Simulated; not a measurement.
**Cost against accuracy in the optics of ZnH2O2 (model structure)**

Aim: to see which settings the spectrum of ZnH2O2 (model structure) depends on, and what each costs. The cell was made here by substitution or stacking, whether or not such a phase is known.

Program: an electronic-structure code. Level of theory: DFT, PBE, plane-wave PAW, default files, scalar-relativistic, independent-particle optical response without local fields. Results are calculated unless marked as measured.

Report form: the programs' logs are mostly left out.

### Step 1. Starting point

The cell holds 5 atoms: 1 Zn, 2 O and 2 H. Its edges and angles: a = 3.376 Å, b = 3.376 Å, c = 31.558 Å, α = 90.0°, β = 90.0°, γ = 59.1°. All Cd replaced by Zn in a single layer of CdH2O2. Vacuum lies along c. The height across the vacuum is the one that the program set for its solve, not the one typed.

### Step 2. Relaxation

The structure was built or cut out here, so it is relaxed before any spectrum is computed.

This step: DFT, PBE, plane-wave PAW, default files, scalar-relativistic, relaxation.

File input.yaml:

```yaml
crystal:
  lattice:
    - [3.37562704, 0.0, 0.0]
    - [1.73204295, 2.89739283, 0.0]
    - [0.0, 0.0, 20.12061827]
  atoms:
    - { symbol: Zn, position: [0.31739198, 0.32824498, 0.5] }
    - { symbol: O, position: [0.0, 0.0, 0.55283719] }
    - { symbol: O, position: [0.64563695, 0.64563695, 0.44716281] }
    - { symbol: H, position: [0.09091684, 0.91059284, 0.59639944] }
    - { symbol: H, position: [0.73504411, 0.55472011, 0.40360056] }
  periodic: [true, true, false]
kpoints:
  mp_grid: { grid: [9, 9, 1] }
scf:
  occupations: { method: fermi_dirac, width: 0.05 }
hamiltonian:
  xc: pbe
  pseudopotentials: { kind: paw }
output:
  forces: true
  stress: true
relax:
  f_tol: 0.02
  max_steps: 50
  cell: {}
```

Launch:

```sh
> dft run input.yaml --threads 4 --pin off --max-ram 8192MiB --backend cpu --events-out ev --progress --plain --runs-dir out
```

Elapsed: 14 s, on 4 threads of Intel Xeon 6975P-C (Granite Rapids), shared host; peak memory 0.66 GiB.

With the open boundary the program solves in a cell lengthened to 31.6 Å along the normal; volumes below are of that cell.

Relaxation path:

| step | energy less that of the first step (eV) | largest force component (eV/Å) | volume (Å³) |
| --- | --- | --- | --- |
| 1 | 0.0000 | 2.8441 | 308.66 |
| 2 | -0.2237 | 0.4379 | 298.52 |
| 3 | -0.2347 | 1.6526 | 286.46 |
| 4 | -0.2854 | 0.3727 | 284.02 |
| 5 | -0.2927 | 0.0488 | 288.53 |
| 6 | -0.2936 | 0.0014 | 287.76 |
| 7* | -0.2822 | 0.0043 | 287.76 |
| 8 | -0.2835 | 0.0001 | 286.55 |
| 9* | -0.2825 | 0.0003 | 286.55 |

Relaxation steps marked * repeat the geometry before them on a plane-wave basis chosen anew for their cell, so energy and pressure can jump there.

The run keeps the 2 symmetry operations that it works with, so distortions that break them were not tested.

| cell as run | before | after | change |
| --- | --- | --- | --- |
| a (Å) | 3.376 | 3.238 | -4.1 % |
| b (Å) | 3.376 | 3.238 | -4.1 % |
| γ (°) | 59.13 | 60.01 | +1.5 % |

The atoms that moved most (Å, along periodic axes as changes of fractional coordinates times the final cell, across vacuum about the mean position):

| atom | dx | dy | dz | length |
| --- | --- | --- | --- | --- |
| H5 | -0.033 | 0.186 | -0.055 | 0.197 |
| H4 | -0.143 | 0.124 | 0.055 | 0.197 |
| O3 | 0.107 | -0.069 | 0.035 | 0.133 |
| O2 | 0.005 | -0.128 | -0.035 | 0.133 |
| Zn1 | 0.065 | -0.114 | 0.000 | 0.131 |

The relaxed structure:

```cif
data_structure
_symmetry_space_group_name_H-M 'P 1'
_symmetry_Int_Tables_number 1
_cell_length_a 3.2379
_cell_length_b 3.2379
_cell_length_c 31.5585
_cell_angle_alpha 90.000
_cell_angle_beta 90.000
_cell_angle_gamma 60.010
_cell_volume 286.55
loop_
_atom_site_label
_atom_site_type_symbol
_atom_site_fract_x
_atom_site_fract_y
_atom_site_fract_z
_atom_site_occupancy
Zn1 Zn 0.35779 0.28784 0.31878 1
O2 O 0.02447 0.95451 0.35135 1
O3 O 0.69112 0.62117 0.28622 1
H4 H 0.02453 0.95456 0.38199 1
H5 H 0.69107 0.62111 0.25557 1
```

The relaxation ends with a largest force component of 3.4e-4 eV/Å.

### Step 3. Spectrum

The spectrum is a sum over vertical transitions between filled and empty bands at the fixed density, so many empty bands are needed.

This step: DFT, PBE, plane-wave PAW, default files, scalar-relativistic, independent-particle optical response without local fields.

File input.yaml:

```yaml
crystal:
  lattice:
    - [3.2377604802, -0.0248922568, 0.0]
    - [1.6399375588, 2.7918304666, 0.0]
    - [0.0, 0.0, 18.99]
  atoms:
    - { symbol: Zn, position: [0.3577933323, 0.2878436197, 0.5] }
    - { symbol: O, position: [0.0244717126, -0.0454879053, 0.5541185915] }
    - { symbol: O, position: [0.6911248573, 0.6211652394, 0.4458814085] }
    - { symbol: H, position: [0.0245269761, 0.9545639503, 0.6050471794] }
    - { symbol: H, position: [0.6910730017, 0.6211099759, 0.3949528206] }
kpoints:
  mp_grid: { grid: [9, 9, 1] }
scf:
  occupations: { method: fixed }
hamiltonian:
  xc: pbe
  pseudopotentials: { kind: paw }
output:
  optics:
    e_range: [0, 15]
    de: 0.05
    sigma: 0.1
    nscf_kmesh: { grid: [15, 15, 1] }
    bands: { spectra_wanted_up_to: 15 }
```

It took 11 s on 4 threads; peak memory 1.2 GiB.

Read-outs, printed or worked out from the files:

| Property | Result |
| --- | --- |
| static polarisability along x | 0.9402 Å |
| onset (0.5 % absorbance, or the direct gap if higher) | 3.105 eV |
| strongest absorbance peak | 14.24 eV |
| peak absorbance | 11.39 % |
| least direct gap on the mesh | 2.366 eV |
| bands summed | 49 |
| spectra valid up to | 20.83 eV |
| program's estimate of the k-sum error in Im epsilon | 0.13 % |
| electrons in the f-sum | 8.599 |

The absorbance of the free sheet, E ∥ x or y has structure finer than the step of the table below, so its rows give means over 0.25 eV, whole bins alone (the curve runs from 0 to 15 eV). Peaks (eV: height): 9.350: 6.49, 10.900: 6.25, 14.250: 11.4, 14.900: 10.1.

Absorbance of the free sheet, E ∥ x or y against photon energy; means over each step:

| photon energy (eV) | absorbance of the free sheet, E ∥ x or y (%) |
| --- | --- |
| 2.00 | 0 |
| 2.25 | 0.00472 |
| 2.50 | 0.0794 |
| 2.75 | 0.184 |
| 3.00 | 0.328 |
| 3.25 | 1.12 |
| 3.50 | 2.09 |
| 3.75 | 1.84 |
| 4.00 | 1.56 |
| 4.25 | 1.35 |
| 4.50 | 1.19 |
| 4.75 | 1.07 |
| 5.00 | 1.30 |
| 5.25 | 1.60 |
| 5.50 | 1.48 |
| 5.75 | 1.41 |
| 6.00 | 1.59 |
| 6.25 | 2.37 |
| 6.50 | 2.59 |
| 6.75 | 2.39 |
| 7.00 | 3.13 |
| 7.25 | 3.12 |
| 7.50 | 3.10 |
| 7.75 | 3.10 |
| 8.00 | 3.54 |
| 8.25 | 4.18 |
| 8.50 | 5.22 |
| 8.75 | 5.41 |
| 9.00 | 5.90 |
| 9.25 | 6.42 |
| 9.50 | 5.98 |
| 9.75 | 5.46 |
| 10.00 | 5.61 |
| 10.25 | 5.61 |
| 10.50 | 5.03 |
| 10.75 | 5.61 |
| 11.00 | 5.98 |
| 11.25 | 5.36 |
| 11.50 | 5.45 |
| 11.75 | 4.85 |
| 12.00 | 4.93 |
| 12.25 | 5.15 |
| 12.50 | 6.41 |
| 12.75 | 6.27 |
| 13.00 | 6.16 |
| 13.25 | 6.60 |
| 13.50 | 7.35 |
| 13.75 | 7.61 |
| 14.00 | 8.14 |
| 14.25 | 10.7 |
| 14.50 | 8.69 |
| 14.75 | 8.46 |

### Step 4. Cutoff, 600 eV

The plane-wave cutoff bounds the basis of the wave functions.

Changes to input.yaml since step 3:

```diff
@@ -18,2 +18,4 @@
   pseudopotentials: { kind: paw }
+basis:
+  ecutwfc: 600
 output:
```

Elapsed: 20 s, on 4 threads; peak memory 1.5 GiB; 75 s of CPU time.

Read-outs, printed or worked out from the files:

```
static polarisability along x                         : 0.9398 Å
onset (0.5 % absorbance, or the direct gap if higher) : 3.108 eV
strongest absorbance peak                             : 14.25 eV
peak absorbance                                       : 11.38 %
least direct gap on the mesh                          : 2.369 eV
spectra valid up to                                   : 20.84 eV
program's estimate of the k-sum error in Im epsilon   : 0.14 %
electrons in the f-sum                                : 8.601
```

The absorbance of the free sheet has structure finer than the step of the table below, so its rows give means over 0.5 eV, whole bins alone (the curve runs from 0 to 15 eV). Peaks (eV: height): base run 9.35: 6.49, 10.90: 6.25, 14.25: 11.4, 14.90: 10.1; cutoff, 600 eV 9.30: 6.50, 10.90: 6.26, 14.25: 11.4, 14.90: 10.1.

The runs together. Absorbance of the free sheet against photon energy; means over each step:

| photon energy (eV) | base run (%) | cutoff, 600 eV (%) |
| --- | --- | --- |
| 2.0 | 6.6e-5 | 6.0e-5 |
| 2.5 | 0.0822 | 0.0811 |
| 3.0 | 0.410 | 0.406 |
| 3.5 | 1.89 | 1.89 |
| 4.0 | 1.57 | 1.57 |
| 4.5 | 1.19 | 1.19 |
| 5.0 | 1.31 | 1.31 |
| 5.5 | 1.49 | 1.49 |
| 6.0 | 1.71 | 1.70 |
| 6.5 | 2.49 | 2.50 |
| 7.0 | 2.97 | 2.96 |
| 7.5 | 3.10 | 3.11 |
| 8.0 | 3.54 | 3.53 |
| 8.5 | 5.03 | 5.02 |
| 9.0 | 5.92 | 5.92 |
| 9.5 | 5.96 | 5.97 |
| 10.0 | 5.61 | 5.61 |
| 10.5 | 5.20 | 5.20 |
| 11.0 | 5.84 | 5.85 |
| 11.5 | 5.32 | 5.32 |
| 12.0 | 4.89 | 4.89 |
| 12.5 | 6.10 | 6.09 |
| 13.0 | 6.25 | 6.24 |
| 13.5 | 7.26 | 7.26 |
| 14.0 | 8.66 | 8.65 |
| 14.5 | 8.95 | 8.97 |

The static polarisability stays at 0.940 Å, the least direct gap stays at 2.37 eV and the onset stays at 3.11 eV, at 1.7 times the base run's time.

### Step 5. Functional PBEsol

Another local or semilocal functional on the same cell shows how much of the result is the choice of functional.

This step: DFT, PBEsol, plane-wave PAW, default files, scalar-relativistic, independent-particle optical response without local fields.

Changes to input.yaml since step 4:

```diff
@@ -16,6 +16,4 @@
 hamiltonian:
-  xc: pbe
+  xc: pbesol
   pseudopotentials: { kind: paw }
-basis:
-  ecutwfc: 600
 output:
```

Elapsed: 11 s, on 4 threads; peak memory 1.2 GiB.

Read-outs, printed or worked out from the files:

| Quantity | Value |
| --- | --- |
| static polarisability along x | 0.9633 Å |
| onset (0.5 % absorbance, or the direct gap if higher) | 3.163 eV |
| strongest absorbance peak | 14.19 eV |
| peak absorbance | 11.36 % |
| least direct gap on the mesh | 2.394 eV |
| spectra valid up to | 20.83 eV |
| program's estimate of the k-sum error in Im epsilon | 0.13 % |
| electrons in the f-sum | 8.688 |

The absorbance of the free sheet has structure finer than the step of the table below, so its rows give means over 0.25 eV, whole bins alone (the curve runs from 0 to 15 eV). Peaks (eV: height): base run 9.350: 6.49, 10.900: 6.25, 14.250: 11.4, 14.900: 10.1; functional PBEsol 10.850: 6.36, 14.200: 11.3, 14.750: 9.33.

The runs together. Table of absorbance of the free sheet by photon energy; means over each step:

| photon energy (eV) | base run (%) | functional PBEsol (%) |
| --- | --- | --- |
| 2.00 | 0 | 0 |
| 2.25 | 0.00472 | 0.00267 |
| 2.50 | 0.0794 | 0.0673 |
| 2.75 | 0.184 | 0.176 |
| 3.00 | 0.328 | 0.277 |
| 3.25 | 1.12 | 0.926 |
| 3.50 | 2.09 | 2.16 |
| 3.75 | 1.84 | 2.00 |
| 4.00 | 1.56 | 1.71 |
| 4.25 | 1.35 | 1.48 |
| 4.50 | 1.19 | 1.31 |
| 4.75 | 1.07 | 1.18 |
| 5.00 | 1.30 | 1.46 |
| 5.25 | 1.60 | 1.74 |
| 5.50 | 1.48 | 1.61 |
| 5.75 | 1.41 | 1.53 |
| 6.00 | 1.59 | 1.68 |
| 6.25 | 2.37 | 2.42 |
| 6.50 | 2.59 | 2.71 |
| 6.75 | 2.39 | 2.87 |
| 7.00 | 3.13 | 3.33 |
| 7.25 | 3.12 | 3.18 |
| 7.50 | 3.10 | 3.12 |
| 7.75 | 3.10 | 3.20 |
| 8.00 | 3.54 | 3.64 |
| 8.25 | 4.18 | 4.42 |
| 8.50 | 5.22 | 5.53 |
| 8.75 | 5.41 | 5.73 |
| 9.00 | 5.90 | 6.10 |
| 9.25 | 6.42 | 6.31 |
| 9.50 | 5.98 | 5.93 |
| 9.75 | 5.46 | 5.47 |
| 10.00 | 5.61 | 5.53 |
| 10.25 | 5.61 | 5.63 |
| 10.50 | 5.03 | 5.15 |
| 10.75 | 5.61 | 5.83 |
| 11.00 | 5.98 | 5.95 |
| 11.25 | 5.36 | 5.43 |
| 11.50 | 5.45 | 5.23 |
| 11.75 | 4.85 | 4.86 |
| 12.00 | 4.93 | 5.19 |
| 12.25 | 5.15 | 5.79 |
| 12.50 | 6.41 | 6.42 |
| 12.75 | 6.27 | 6.59 |
| 13.00 | 6.16 | 6.54 |
| 13.25 | 6.60 | 6.74 |
| 13.50 | 7.35 | 7.58 |
| 13.75 | 7.61 | 7.69 |
| 14.00 | 8.14 | 9.57 |
| 14.25 | 10.7 | 10.7 |
| 14.50 | 8.69 | 8.16 |
| 14.75 | 8.46 | 8.82 |

The static polarisability goes from 0.940 to 0.963 Å, the least direct gap goes from 2.37 to 2.39 eV and the onset goes from 3.11 to 3.16 eV, at about the same cost.

### Step 6. The ladder

Times are for 4 threads of Intel Xeon 6975P-C (Granite Rapids), shared host. The series side by side:

| no. | run | static polarisability along x (Å) | onset (0.5 % absorbance, or the direct gap if higher) (eV) | least direct gap on the mesh (eV) | time | memory (GiB) |
| --- | --- | --- | --- | --- | --- | --- |
| 1 | spectrum | 0.9402 | 3.105 | 2.366 | 11 s | 1.2 |
| 2 | cutoff, 600 eV | 0.9398 | 3.108 | 2.369 | 20 s | 1.5 |
| 3 | functional PBEsol | 0.9633 | 3.163 | 2.394 | 11 s | 1.2 |

### Step 7. Summary of results

| Item | Value |
| --- | --- |
| static polarisability along x | 0.940 Å |
| onset (0.5 % absorbance, or the direct gap if higher) | 3.11 eV |
| strongest absorbance peak | 14.2 eV |
| peak absorbance | 11.4 % |

What this shows: The static polarisability moves most in “functional PBEsol” (+2 %). It changes by under 1 % in “cutoff, 600 eV”. The absorbance passes 0.5 % only at 3.11 eV, 0.74 eV above the least direct gap: the lowest transitions are weak or forbidden for this polarisation, or few states take part. Across the runs of step 6 the static polarisability along x runs from 0.940 Å (cutoff, 600 eV) to 0.963 Å (functional PBEsol), while the wall time spans a factor of 1.7. Excitons and phonon-assisted transitions are missing, and so are local fields; PBE gaps are as a rule too small, which pulls the onset down and the polarisability up. In the base run ε includes the program's bounded estimate of what the bands above those summed add. In the base run the cell is 19.0 Å high, and the in-plane polarisability is (ε − 1) times that height over 4π; a run in another cell uses its own height.

[Logs are printed without paths, hosts, clocks, repeated set-up lines and the standing remarks that a program may print on its own settings, such as how far it seeks lower states.]

[Hosts, paths, dates, database ids (printed as entryN), source tags and the programs' standing remarks are cut or masked in the printed files.]
